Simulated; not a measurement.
# GeSe (Pnma): the HSE06 gap against the k mesh of the hybrid

Aim: see how gap, energy and time of GeSe (Pnma) follow the k mesh of the hybrid.

Method: DFT, HSE06, plane waves, PAW.

Report form: the programs' logs are mostly left out.

The database entry behind the starting cell differs from later determinations by our own check (about 0.3 % short), so it need not match the best structure at ambient conditions.

## (1) The starting structure

The structure is orthorhombic, space group Pnma (No. 62). The conventional cell has a = 10.790 Å, b = 3.820 Å, c = 4.380 Å, α = 90.00°, β = 90.00°, γ = 90.00°. Nearest to Ge lie 3 Se at 2.54 to 2.58 Å. Se has 3 Ge at 2.54 to 2.58 Å nearest. Farther neighbours and most contacts between anions are not listed.

The cell and positions come from the Crystallography Open Database and are kept as given unless a step says otherwise. The default PAW set here is soft_2. Its files were made with PBE.

## (2) k mesh of the hybrid: 1×2×2

Input file input.yaml:

```yaml
crystal:
  lattice:
    - [10.79, 0.0, 0.0]
    - [0.0, 3.82, 0.0]
    - [0.0, 0.0, 4.38]
  atoms:
    - { symbol: Ge, position: [0.121, 0.75, 0.894] }
    - { symbol: Ge, position: [0.621, 0.75, 0.606] }
    - { symbol: Ge, position: [0.379, 0.25, 0.394] }
    - { symbol: Ge, position: [0.879, 0.25, 0.106] }
    - { symbol: Se, position: [0.852, 0.75, 0.497] }
    - { symbol: Se, position: [0.352, 0.75, 0.003] }
    - { symbol: Se, position: [0.648, 0.25, 0.997] }
    - { symbol: Se, position: [0.148, 0.25, 0.503] }
kpoints:
  mp_grid: { grid: [1, 2, 2] }
  band_path:
    path:
      - [0.0, 0.0, 0.0]
      - [0.5, 0.0, 0.0]
      - [0.5, 0.5, 0.0]
      - [0.0, 0.5, 0.0]
      - [0.0, 0.0, 0.5]
      - [0.5, 0.0, 0.5]
      - [0.5, 0.5, 0.5]
      - [0.0, 0.5, 0.5]
      - [0.0, 0.0, 0.3333333333]
    npoints: 1
hamiltonian:
  xc: hse06
scf:
  occupations: { method: fixed }
  n_extra_bands: 6
output:
  eigenvalues: true
  write_density: true
  write_potential: true
  elf: true
  volumetric_format: npy
```

The run is started by

```
$ dft run input.yaml --threads 3 --pin off --max-ram 92160MiB --backend cuda --events-out ev --progress --plain --runs-dir out --devices 1 --max-vram 13GiB
```

Wall time 17 s (1 × NVIDIA H100 80GB HBM3 (shared by 6 runs) with 3 threads of AMD EPYC 7R13 (Zen 3), shared host); peak memory 1.2 GiB; 17 s of CPU time.

This step gave:

```
gap                     : 1.136 eV
valence top at          : k = (0.000, 0.000, 0.333)
conduction bottom at    : Γ
least direct gap        : 1.274 eV
exact-exchange fraction : 0.25
```

The gap is indirect, with the least direct gap 0.14 eV higher.

## (3) k mesh of the hybrid: 2×4×2

input.yaml: that of step 2 with these lines changed.

```diff
@@ -15,3 +15,3 @@
 kpoints:
-  mp_grid: { grid: [1, 2, 2] }
+  mp_grid: { grid: [2, 4, 2] }
   band_path:
```

Wall time 32 s (1 × NVIDIA H100 80GB HBM3 (shared by 6 runs) with 3 threads); peak memory 1.4 GiB; 45 s of CPU time.

Numbers from this step:

```yaml
gap: 1.119 eV
valence_top_at: k = (0.000, 0.000, 0.333)
conduction_bottom_at: Γ
least_direct_gap: 1.251 eV
```

The gap is 1.119 eV, −0.016 eV from the run before at this level.

## (4) k mesh of the hybrid: 2×4×4

input.yaml: that of step 3 with these lines changed.

```diff
@@ -15,3 +15,3 @@
 kpoints:
-  mp_grid: { grid: [2, 4, 2] }
+  mp_grid: { grid: [2, 4, 4] }
   band_path:
@@ -35,5 +35 @@
   eigenvalues: true
-  write_density: true
-  write_potential: true
-  elf: true
-  volumetric_format: npy
```

Run time: 41 s. Hardware: 1 × NVIDIA H100 80GB HBM3 (shared by 6 runs) with 3 threads; peak memory 1.6 GiB; 69 s of CPU time.

This step gave:

| Property | Result |
| --- | --- |
| gap | 1.128 eV |
| valence top at | k = (0.000, 0.000, 0.333) |
| conduction bottom at | Γ |
| least direct gap | 1.244 eV |

The gap is 1.128 eV, +0.008 eV from the run before at this level.

## (5) k mesh of the hybrid: 2×6×4

input.yaml: that of step 4 with these lines changed.

```diff
@@ -15,3 +15,3 @@
 kpoints:
-  mp_grid: { grid: [2, 4, 4] }
+  mp_grid: { grid: [2, 6, 4] }
   band_path:
```

It took 44 s on 1 × NVIDIA H100 80GB HBM3 (shared by 6 runs) with 3 threads; peak memory 1.8 GiB; 83 s of CPU time.

Numbers from this step:

* gap: 1.131 eV
* valence top at: k = (0.000, 0.000, 0.333)
* conduction bottom at: Γ
* least direct gap: 1.245 eV

The gap is 1.131 eV, +0.003 eV from the run before at this level.

## (6) The series

Differences are against the last row; a negative gap means that bands overlap, and a run with a band path holds that path's time. Times are wall times on 1 × NVIDIA H100 80GB HBM3 (shared by 6 runs) with 3 threads of AMD EPYC 7R13 (Zen 3), shared host, good to a factor of about two.

```
k mesh of the hybrid  gap (eV)  direct gap (eV)  gap error (eV)  energy error (meV/atom)  irreducible k  time
               1×2×2     1.136            1.274          +0.005                   +178.9              4  17 s
               2×4×2     1.119            1.251          −0.011                     −3.1             12  32 s
               2×4×4     1.128            1.244          −0.003                     −3.4             18  41 s
               2×6×4     1.131            1.245          +0.000                     +0.0             24  44 s
```

## (7) Summary of results

| Item | Value |
| --- | --- |
| 1×2×2 | 1.136 eV |
| 2×4×2 | 1.119 eV |
| 2×4×4 | 1.128 eV |
| 2×6×4 | 1.131 eV |

In words: The gap holds to 0.02 eV from 1×2×2 on, the cheapest setting tried. At 1×2×2 the gap is off by +0.005 eV and the energy by +179 meV/atom. The gap is read over the mesh and added points near the edges, so meshes differ mainly through the density and, for a hybrid, the exchange operator.

[Paths, hosts, dates, memory and timing lines, banners, echoed tables and standing remarks are left out of the program output.]

[Logs are printed without paths, hosts, clocks, repeated set-up lines and the standing remarks that a program may print on its own settings, such as how far it seeks lower states.]

[Runs of the session that timed out or met a known fault of the program may be left out.]

[Cells called generated may have been cut or substituted from an entry of the Crystallography Open Database or the Materials Project.]

[Hosts, paths, dates, database ids (printed as entryN), source tags and the programs' standing remarks are cut or masked in the printed files.]
